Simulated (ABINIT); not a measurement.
# Beyond one shot: BaO (Fm-3m), part 2 of 3

How far does self-consistency move the gap of BaO (Fm-3m)?

ABINIT 10.8.3; PBE and many-body steps on it, plane waves. Known limits of the many-body steps: not at the basis limit; no spin-orbit coupling; coarse k mesh.

So far. Step 5 (evGW0, cycle 1): Against G0W0 in ABINIT (4×4×4 mesh, 160 bands, screening to 195.9 eV, Godby-Needs plasmon pole), the gap moves by +0.254 eV. This first cycle still uses the starting levels; it takes the full correction, at all points of the mesh, and its linearised value is 2.930 eV. Step 6 (evGW0, cycle 2): Against the cycle before, the gap moves by −0.044 eV.

The database entry behind the starting cell differs from later determinations by our own check (about 0.7 % short), so it need not match the best structure at ambient conditions.

## (7) evGW0, cycle 3

Level of this step: evGW0 on PBE, plane waves, norm-conserving pseudopotentials (ABINIT).

run.abi

```
acell 3*1.0 Angstrom
rprim 
  -0.000000000000 2.750000000000 2.750000000000
  2.750000000000 -0.000000000000 2.750000000000
  2.750000000000 2.750000000000 -0.000000000000
ntypat 2
znucl 56 8
natom 2
typat 1 2
xred 
  0.000000000000 0.000000000000 0.000000000000
  0.500000000000 0.500000000000 0.500000000000
pp_dirpath "pseudos"
pseudos "Ba.upf, O.upf"
ecut 36
ngkpt 4 4 4
nshiftk 1
shiftk 0 0 0
kptopt 1
chksymbreak 0
istwfk *1
occopt 1
irdwfk 1
optdriver 4
nband 160
gwcalctyp 10
ecutsigx 36
symsigma 1
nkptgw 8
kptgw 
  0.0000000000 0.0000000000 0.0000000000
  0.2500000000 0.0000000000 0.0000000000
  0.5000000000 0.0000000000 0.0000000000
  0.2500000000 0.2500000000 0.0000000000
  0.5000000000 0.2500000000 0.0000000000
  -0.2500000000 0.2500000000 0.0000000000
  0.5000000000 0.5000000000 0.0000000000
  -0.2500000000 0.5000000000 0.2500000000
bdgw 
  1 14
  1 14
  1 14
  1 14
  1 14
  1 14
  1 14
  1 14
ecuteps 7.2
irdscr 1
ppmodel 1
irdqps 1
indata_prefix "in"
outdata_prefix "out"
tmpdata_prefix "tmp"
```

Command:

```sh
OMP_NUM_THREADS=1 mpirun -n 4 abinit run.abi > log
```

Output:

```text
.Version 10.8.3 of ABINIT. v10.8.2 released Aug 2026.

 Symmetries : space group Fm -3 m (#225); Bravais cF (face-center cubic)
[... echo of the input left out ...]
== DATASET  1 ==================================================================
-   mpi_nproc: 4, omp_nthreads: 1 (-1 if OMP is not activated)

--- !DatasetInfo
iteration_state: {dtset: 1, }
dimensions: {natom: 2, nkpt: 8, mband: 160, nsppol: 1, nspinor: 1, nspden: 1, mpw: 2914, }
cutoff_energies: {ecut:  36.0, pawecutdg:  -1.0, }
[...]
.  kptgw no:  3; Maximum DeltaE = (   0.500   0.077) for band index:  1
[...]
.  kptgw no:  7; Maximum DeltaE = (   0.929   0.247) for band index:  1
.  kptgw no:  8; Maximum DeltaE = (  -0.835   0.591) for band index:  1

== END DATASET(S) ==============================================================
================================================================================

 -outvars: echo values of variables after computation  --------
           etotal      0.0000000000E+00
            nband         160
             nkpt           8
          spgroup         225
 [... the other variables as echoed above ...]

 Calculation completed.
```

Run time: 5 min. Hardware: 4 MPI ranks of Arm Neoverse V1, shared host; peak memory 1.2 GiB.

This step gave:

```
quasiparticle gap on the mesh                         : 3.134 eV
gap of the density functional on the mesh             : 1.938 eV
k of the valence top                                  : 0.5, 0.5, 0
k of the conduction bottom                            : 0.5, 0.5, 0
least direct quasiparticle gap on the computed points : 3.134 eV
```

Against the cycle before, the gap moves by −0.006 eV.

## (8) Screening, 4×4×4 mesh, 160 bands, screening to 195.9 eV

This step: RPA screening on PBE, plane waves, norm-conserving pseudopotentials.

run.abi

```
acell 3*1.0 Angstrom
rprim 
  -0.000000000000 2.750000000000 2.750000000000
  2.750000000000 -0.000000000000 2.750000000000
  2.750000000000 2.750000000000 -0.000000000000
ntypat 2
znucl 56 8
natom 2
typat 1 2
xred 
  0.000000000000 0.000000000000 0.000000000000
  0.500000000000 0.500000000000 0.500000000000
pp_dirpath "pseudos"
pseudos "Ba.upf, O.upf"
ecut 36
ngkpt 4 4 4
nshiftk 1
shiftk 0 0 0
kptopt 1
chksymbreak 0
istwfk *1
occopt 1
irdwfk 1
optdriver 3
nband 160
ecuteps 7.2
inclvkb 2
awtr 1
symchi 1
gwcalctyp 10
mbpt_sciss 1.483 eV
nqptdm 1
qptdm 
  0 0 0
indata_prefix "in"
outdata_prefix "out"
tmpdata_prefix "tmp"
```

Output:

```text
.Version 10.8.3 of ABINIT. v10.8.2 released Aug 2026.

 Symmetries : space group Fm -3 m (#225); Bravais cF (face-center cubic)
[... echo of the input left out ...]
== DATASET  1 ==================================================================
-   mpi_nproc: 4, omp_nthreads: 1 (-1 if OMP is not activated)

--- !DatasetInfo
iteration_state: {dtset: 1, }
dimensions: {natom: 2, nkpt: 8, mband: 160, nsppol: 1, nspinor: 1, nspden: 1, mpw: 2914, }
cutoff_energies: {ecut:  36.0, pawecutdg:  -1.0, }
electrons: {nelect:   1.60000000E+01, charge:   0.00000000E+00, occopt:   1.00000000E+00, tsmear:   1.00000000E-02, }

 SCREENING: Calculation of the susceptibility and dielectric matrices

 Based on a program developped by R.W. Godby, V. Olevano, G. Onida, and L. Reining.
 Incorporated in ABINIT by V. Olevano, G.-M. Rignanese, and M. Torrent.
.Using double precision arithmetic ; gwpc =  8

[... cell and pseudopotentials left out ...]
--------------------------------------------------------------------------------

 ==== K-mesh for the wavefunctions ====
 Number of points in the irreducible wedge :     8
[... list of points left out ...]
 Together with 48 symmetry operations and time-reversal symmetry
 yields    64 points in the full Brillouin Zone.

 ==== Q-mesh for the screening function ====
 Number of points in the irreducible wedge :     8
[... list of points left out ...]
 Together with 48 symmetry operations and time-reversal symmetry
 yields    64 points in the full Brillouin Zone.

 setmesh: FFT mesh size selected  =    30x   30x   30
          total number of points  =        27000

 vcoul_init : cutoff-mode = AUXILIARY_FUNCTION
 q-points for optical limit:   1
     1)      0.000010    0.000020    0.000030

 Dielectric matrix will be calculated only for some
 selected q points provided by the user through the input variables
 nqptdm and qptdm

- screening: taking advantage of time-reversal symmetry
- Maximum band index for partially occupied states nbvw = 8
- Remaining bands to be divided among processors   nbcw = 152
- Number of bands treated by each node ~38

 rdqps: reading QP wavefunctions of the previous step
        looking for file in_QPS
 file not found, 1st iteration initialized with KS eigenelements

 screening : performing a first self-consistency
 update of the energies in W by a scissor operator
 applying a scissor operator of [eV] :   1.483

 Number of electrons calculated from density =   16.0000; Expected =   16.0000
 average of density, n =  0.057003
 r_s =    1.6119
 omega_plasma =   23.0305 [eV]

 calculating chi0 at frequencies [eV] :
  1    0.000000E+00    0.000000E+00
  2    0.000000E+00    2.303049E+01

--------------------------------------------------------------------------------
  q-point number  1        q = ( 0.000000, 0.000000, 0.000000) [r.l.u.]
--------------------------------------------------------------------------------
[... chi0 elements left out ...]
 For q-point:  0.000010 0.000020 0.000030
  dielectric constant =   3.6328
  dielectric constant without local fields =   4.0244

  Average fulfillment of the sum rule on Im[epsilon] for q-point    1 :     93.31  [%]
[... wings left out ...]
== END DATASET(S) ==============================================================
================================================================================

 -outvars: echo values of variables after computation  --------
           etotal      0.0000000000E+00
            nband         160
             nkpt           8
          spgroup         225
 [... the other variables as echoed above ...]

 Calculation completed.
```

Run time: 6.4 s. Hardware: 4 MPI ranks; peak memory 1 GiB; 25 s of CPU time.

Numbers from this step:

```
ε∞ with local fields, on this mesh, along the program's q direction : 3.633
the same without local fields                                       : 4.024
plasma frequency                                                    : 23.03 eV
plane waves in the screening matrix                                 : 259
```

This screening uses the functional's bands under a rigid shift, the mean opening of the cycle before.

## (9) Screening, 4×4×4 mesh, 160 bands, screening to 195.9 eV

This step: RPA screening on PBE from quasiparticle energies, plane waves, norm-conserving pseudopotentials.

Edit run.abi of step 8 so:

```diff
@@ -29,7 +29,13 @@
 symchi 1
+irdqps 1
 gwcalctyp 10
-mbpt_sciss 1.483 eV
-nqptdm 1
+nqptdm 7
 qptdm 
-  0 0 0
+  0.2500000000 0.0000000000 0.0000000000
+  0.5000000000 0.0000000000 0.0000000000
+  0.2500000000 0.2500000000 0.0000000000
+  0.5000000000 0.2500000000 0.0000000000
+  -0.2500000000 0.2500000000 0.0000000000
+  0.5000000000 0.5000000000 0.0000000000
+  -0.2500000000 0.5000000000 0.2500000000
 indata_prefix "in"
```

mrgscr.stdin

```
2
merged
q0_SCR
out_SCR
1
```

Command:

```sh
OMP_NUM_THREADS=1 mpirun -n 4 abinit run.abi > log; mrgscr < mrgscr.stdin
```

Output:

```text
.Version 10.8.3 of ABINIT. v10.8.2 released Aug 2026.

 Symmetries : space group Fm -3 m (#225); Bravais cF (face-center cubic)
[... echo of the input left out ...]
== DATASET  1 ==================================================================
-   mpi_nproc: 4, omp_nthreads: 1 (-1 if OMP is not activated)

--- !DatasetInfo
iteration_state: {dtset: 1, }
dimensions: {natom: 2, nkpt: 8, mband: 160, nsppol: 1, nspinor: 1, nspden: 1, mpw: 2914, }
cutoff_energies: {ecut:  36.0, pawecutdg:  -1.0, }
[...]
q-point number  1        q = ( 0.250000, 0.000000, 0.000000) [r.l.u.]
--------------------------------------------------------------------------------
[... chi0 elements left out ...]
  Average fulfillment of the sum rule on Im[epsilon] for q-point    2 :    106.87  [%]

--------------------------------------------------------------------------------
  q-point number  2        q = ( 0.500000, 0.000000, 0.000000) [r.l.u.]
--------------------------------------------------------------------------------
[... chi0 elements left out ...]
  Average fulfillment of the sum rule on Im[epsilon] for q-point    3 :    101.07  [%]

 [... 5 further q-points ...]
```

The job ended after 33 s (4 MPI ranks; peak memory 1 GiB).

This step gave:

```
plasma frequency                    : 23.03 eV
plane waves in the screening matrix : 259
```

This screening reads the quasiparticle levels of the cycle before.

## (10) evGW, cycle 1

This step: evGW on PBE, plane waves, norm-conserving pseudopotentials.

Edit run.abi of step 9 so:

```diff
@@ -23,12 +23,10 @@
 irdwfk 1
-optdriver 3
+optdriver 4
 nband 160
-ecuteps 7.2
-inclvkb 2
-awtr 1
-symchi 1
-irdqps 1
 gwcalctyp 10
-nqptdm 7
-qptdm 
+ecutsigx 36
+symsigma 1
+nkptgw 8
+kptgw 
+  0.0000000000 0.0000000000 0.0000000000
   0.2500000000 0.0000000000 0.0000000000
@@ -40,2 +38,15 @@
   -0.2500000000 0.5000000000 0.2500000000
+bdgw 
+  1 14
+  1 14
+  1 14
+  1 14
+  1 14
+  1 14
+  1 14
+  1 14
+ecuteps 7.2
+irdscr 1
+ppmodel 1
+irdqps 1
 indata_prefix "in"
```

Command:

```sh
OMP_NUM_THREADS=1 mpirun -n 4 abinit run.abi > log
```

Output:

```text
.Version 10.8.3 of ABINIT. v10.8.2 released Aug 2026.

 Symmetries : space group Fm -3 m (#225); Bravais cF (face-center cubic)
[... echo of the input left out ...]
== DATASET  1 ==================================================================
-   mpi_nproc: 4, omp_nthreads: 1 (-1 if OMP is not activated)

--- !DatasetInfo
iteration_state: {dtset: 1, }
dimensions: {natom: 2, nkpt: 8, mband: 160, nsppol: 1, nspinor: 1, nspden: 1, mpw: 2914, }
cutoff_energies: {ecut:  36.0, pawecutdg:  -1.0, }
[...]
.  kptgw no:  3; Maximum DeltaE = (  -0.922   0.044) for band index:  1
[...]
.  kptgw no:  7; Maximum DeltaE = (  -1.003   0.010) for band index:  1
.  kptgw no:  8; Maximum DeltaE = (   0.796   0.224) for band index:  1

== END DATASET(S) ==============================================================
================================================================================

 -outvars: echo values of variables after computation  --------
           etotal      0.0000000000E+00
            nband         160
             nkpt           8
          spgroup         225
 [... the other variables as echoed above ...]

 Calculation completed.
```

Run time: 5 min. Hardware: 4 MPI ranks; peak memory 1.2 GiB.

Numbers from this step:

* quasiparticle gap on the mesh: 3.549 eV
* gap of the density functional on the mesh: 1.938 eV
* k of the valence top: 0.5, 0.5, 0
* k of the conduction bottom: 0.5, 0.5, 0
* least direct quasiparticle gap on the computed points: 3.549 eV

Against G0W0 in ABINIT (4×4×4 mesh, 160 bands, screening to 195.9 eV, Godby-Needs plasmon pole), the gap moves by +0.619 eV.

## (11) Screening, 4×4×4 mesh, 160 bands, screening to 195.9 eV

This step: RPA screening on PBE, plane waves, norm-conserving pseudopotentials.

run.abi

```
acell 3*1.0 Angstrom
rprim 
  -0.000000000000 2.750000000000 2.750000000000
  2.750000000000 -0.000000000000 2.750000000000
  2.750000000000 2.750000000000 -0.000000000000
ntypat 2
znucl 56 8
natom 2
typat 1 2
xred 
  0.000000000000 0.000000000000 0.000000000000
  0.500000000000 0.500000000000 0.500000000000
pp_dirpath "pseudos"
pseudos "Ba.upf, O.upf"
ecut 36
ngkpt 4 4 4
nshiftk 1
shiftk 0 0 0
kptopt 1
chksymbreak 0
istwfk *1
occopt 1
irdwfk 1
optdriver 3
nband 160
ecuteps 7.2
inclvkb 2
awtr 1
symchi 1
gwcalctyp 10
mbpt_sciss 1.915 eV
nqptdm 1
qptdm 
  0 0 0
indata_prefix "in"
outdata_prefix "out"
tmpdata_prefix "tmp"
```

Output:

```text
.Version 10.8.3 of ABINIT. v10.8.2 released Aug 2026.

 Symmetries : space group Fm -3 m (#225); Bravais cF (face-center cubic)
[... echo of the input left out ...]
== DATASET  1 ==================================================================
-   mpi_nproc: 4, omp_nthreads: 1 (-1 if OMP is not activated)

--- !DatasetInfo
iteration_state: {dtset: 1, }
dimensions: {natom: 2, nkpt: 8, mband: 160, nsppol: 1, nspinor: 1, nspden: 1, mpw: 2914, }
cutoff_energies: {ecut:  36.0, pawecutdg:  -1.0, }
[...]
[... chi0 elements left out ...]
 For q-point:  0.000010 0.000020 0.000030
  dielectric constant =   3.5176
  dielectric constant without local fields =   3.8892

  Average fulfillment of the sum rule on Im[epsilon] for q-point    1 :     94.29  [%]
[... wings left out ...]
== END DATASET(S) ==============================================================
================================================================================

 -outvars: echo values of variables after computation  --------
           etotal      0.0000000000E+00
            nband         160
             nkpt           8
          spgroup         225
 [... the other variables as echoed above ...]

 Calculation completed.
```

It took 6.5 s on 4 MPI ranks; peak memory 0.99 GiB; 26 s of CPU time.

Numbers from this step:

```yaml
eps_infinity_with_local_fields_on_this_mesh_along_the_program_s_q_direction: 3.518
the_same_without_local_fields: 3.889
plasma_frequency: 23.03 eV
plane_waves_in_the_screening_matrix: 259
```

This screening uses the functional's bands under a rigid shift, the mean opening of the cycle before.

## (12) Screening, 4×4×4 mesh, 160 bands, screening to 195.9 eV

This step: RPA screening on PBE from quasiparticle energies, plane waves, norm-conserving pseudopotentials.

Edit run.abi of step 11 so:

```diff
@@ -29,7 +29,13 @@
 symchi 1
+irdqps 1
 gwcalctyp 10
-mbpt_sciss 1.915 eV
-nqptdm 1
+nqptdm 7
 qptdm 
-  0 0 0
+  0.2500000000 0.0000000000 0.0000000000
+  0.5000000000 0.0000000000 0.0000000000
+  0.2500000000 0.2500000000 0.0000000000
+  0.5000000000 0.2500000000 0.0000000000
+  -0.2500000000 0.2500000000 0.0000000000
+  0.5000000000 0.5000000000 0.0000000000
+  -0.2500000000 0.5000000000 0.2500000000
 indata_prefix "in"
```

mrgscr.stdin is that of step 9.

Command:

```sh
OMP_NUM_THREADS=1 mpirun -n 4 abinit run.abi > log; mrgscr < mrgscr.stdin
```

Output:

```text
.Version 10.8.3 of ABINIT. v10.8.2 released Aug 2026.

 Symmetries : space group Fm -3 m (#225); Bravais cF (face-center cubic)
[... echo of the input left out ...]
== DATASET  1 ==================================================================
-   mpi_nproc: 4, omp_nthreads: 1 (-1 if OMP is not activated)

--- !DatasetInfo
iteration_state: {dtset: 1, }
dimensions: {natom: 2, nkpt: 8, mband: 160, nsppol: 1, nspinor: 1, nspden: 1, mpw: 2914, }
cutoff_energies: {ecut:  36.0, pawecutdg:  -1.0, }
[...]
q-point number  1        q = ( 0.250000, 0.000000, 0.000000) [r.l.u.]
--------------------------------------------------------------------------------
[... chi0 elements left out ...]
  Average fulfillment of the sum rule on Im[epsilon] for q-point    2 :    108.78  [%]

--------------------------------------------------------------------------------
  q-point number  2        q = ( 0.500000, 0.000000, 0.000000) [r.l.u.]
--------------------------------------------------------------------------------
[... chi0 elements left out ...]
  Average fulfillment of the sum rule on Im[epsilon] for q-point    3 :    102.43  [%]

 [... 5 further q-points ...]
```

Run time: 33 s. Hardware: 4 MPI ranks; peak memory 1 GiB.

Numbers from this step:

```yaml
plasma_frequency: 23.03 eV
plane_waves_in_the_screening_matrix: 259
```

This screening reads the quasiparticle levels of the cycle before.

## (13) evGW, cycle 2

This step: evGW on PBE, plane waves, norm-conserving pseudopotentials.

Edit run.abi of step 12 so:

```diff
@@ -23,12 +23,10 @@
 irdwfk 1
-optdriver 3
+optdriver 4
 nband 160
-ecuteps 7.2
-inclvkb 2
-awtr 1
-symchi 1
-irdqps 1
 gwcalctyp 10
-nqptdm 7
-qptdm 
+ecutsigx 36
+symsigma 1
+nkptgw 8
+kptgw 
+  0.0000000000 0.0000000000 0.0000000000
   0.2500000000 0.0000000000 0.0000000000
@@ -40,2 +38,15 @@
   -0.2500000000 0.5000000000 0.2500000000
+bdgw 
+  1 14
+  1 14
+  1 14
+  1 14
+  1 14
+  1 14
+  1 14
+  1 14
+ecuteps 7.2
+irdscr 1
+ppmodel 1
+irdqps 1
 indata_prefix "in"
```

Command:

```sh
OMP_NUM_THREADS=1 mpirun -n 4 abinit run.abi > log
```

Output:

```text
.Version 10.8.3 of ABINIT. v10.8.2 released Aug 2026.

 Symmetries : space group Fm -3 m (#225); Bravais cF (face-center cubic)
[... echo of the input left out ...]
== DATASET  1 ==================================================================
-   mpi_nproc: 4, omp_nthreads: 1 (-1 if OMP is not activated)

--- !DatasetInfo
iteration_state: {dtset: 1, }
dimensions: {natom: 2, nkpt: 8, mband: 160, nsppol: 1, nspinor: 1, nspden: 1, mpw: 2914, }
cutoff_energies: {ecut:  36.0, pawecutdg:  -1.0, }
[...]
.  kptgw no:  3; Maximum DeltaE = (   0.223   0.129) for band index:  1
[...]
.  kptgw no:  7; Maximum DeltaE = (   0.486   0.063) for band index:  1
.  kptgw no:  8; Maximum DeltaE = (  -0.868   0.045) for band index:  1

== END DATASET(S) ==============================================================
================================================================================

 -outvars: echo values of variables after computation  --------
           etotal      0.0000000000E+00
            nband         160
             nkpt           8
          spgroup         225
 [... the other variables as echoed above ...]

 Calculation completed.
```

The job ended after 5 min (4 MPI ranks; peak memory 1.2 GiB; 20 min of CPU time).

Numbers from this step:

```yaml
quasiparticle_gap_on_the_mesh: 3.621 eV
gap_of_the_density_functional_on_the_mesh: 1.938 eV
k_of_the_valence_top: 0.5, 0.5, 0
k_of_the_conduction_bottom: 0.5, 0.5, 0
least_direct_quasiparticle_gap_on_the_computed_points: 3.621 eV
```

Against the cycle before, the gap moves by +0.072 eV.

## (14) Screening, 4×4×4 mesh, 160 bands, screening to 195.9 eV

This step: RPA screening on PBE, plane waves, norm-conserving pseudopotentials.

run.abi

```
acell 3*1.0 Angstrom
rprim 
  -0.000000000000 2.750000000000 2.750000000000
  2.750000000000 -0.000000000000 2.750000000000
  2.750000000000 2.750000000000 -0.000000000000
ntypat 2
znucl 56 8
natom 2
typat 1 2
xred 
  0.000000000000 0.000000000000 0.000000000000
  0.500000000000 0.500000000000 0.500000000000
pp_dirpath "pseudos"
pseudos "Ba.upf, O.upf"
ecut 36
ngkpt 4 4 4
nshiftk 1
shiftk 0 0 0
kptopt 1
chksymbreak 0
istwfk *1
occopt 1
irdwfk 1
optdriver 3
nband 160
ecuteps 7.2
inclvkb 2
awtr 1
symchi 1
gwcalctyp 10
mbpt_sciss 1.990 eV
nqptdm 1
qptdm 
  0 0 0
indata_prefix "in"
outdata_prefix "out"
tmpdata_prefix "tmp"
```

Output:

```text
.Version 10.8.3 of ABINIT. v10.8.2 released Aug 2026.

 Symmetries : space group Fm -3 m (#225); Bravais cF (face-center cubic)
[... echo of the input left out ...]
== DATASET  1 ==================================================================
-   mpi_nproc: 4, omp_nthreads: 1 (-1 if OMP is not activated)

--- !DatasetInfo
iteration_state: {dtset: 1, }
dimensions: {natom: 2, nkpt: 8, mband: 160, nsppol: 1, nspinor: 1, nspden: 1, mpw: 2914, }
cutoff_energies: {ecut:  36.0, pawecutdg:  -1.0, }
[...]
[... chi0 elements left out ...]
 For q-point:  0.000010 0.000020 0.000030
  dielectric constant =   3.4989
  dielectric constant without local fields =   3.8672

  Average fulfillment of the sum rule on Im[epsilon] for q-point    1 :     94.46  [%]
[... wings left out ...]
== END DATASET(S) ==============================================================
================================================================================

 -outvars: echo values of variables after computation  --------
           etotal      0.0000000000E+00
            nband         160
             nkpt           8
          spgroup         225
 [... the other variables as echoed above ...]

 Calculation completed.
```

Elapsed: 6.4 s, on 4 MPI ranks; peak memory 0.99 GiB.

This step gave:

```yaml
eps_infinity_with_local_fields_on_this_mesh_along_the_program_s_q_direction: 3.499
the_same_without_local_fields: 3.867
plasma_frequency: 23.03 eV
plane_waves_in_the_screening_matrix: 259
```

This screening uses the functional's bands under a rigid shift, the mean opening of the cycle before.

(Continued in part 3 of 3.)

[Paths, hosts, dates, memory and timing lines, banners, echoed tables and standing remarks are left out of the program output.]

[Logs are printed without paths, hosts, clocks, repeated set-up lines and the standing remarks that a program may print on its own settings, such as how far it seeks lower states.]

[Runs of the session that timed out or met a known fault of the program may be left out.]

[Hosts, paths, dates, database ids (printed as entryN), source tags and the programs' standing remarks are cut or masked in the printed files.]

[G0W0 gaps are taken among the corrected bands and points alone; a level outside them can change the order at an edge.]

[Where the unnamed code stands beside ABINIT at settings called matched, ABINIT's density can come from a denser mesh and the files from another edition; pairs whose starting gaps differed by over 0.03 eV were left out, so agreement reads better than it is.]
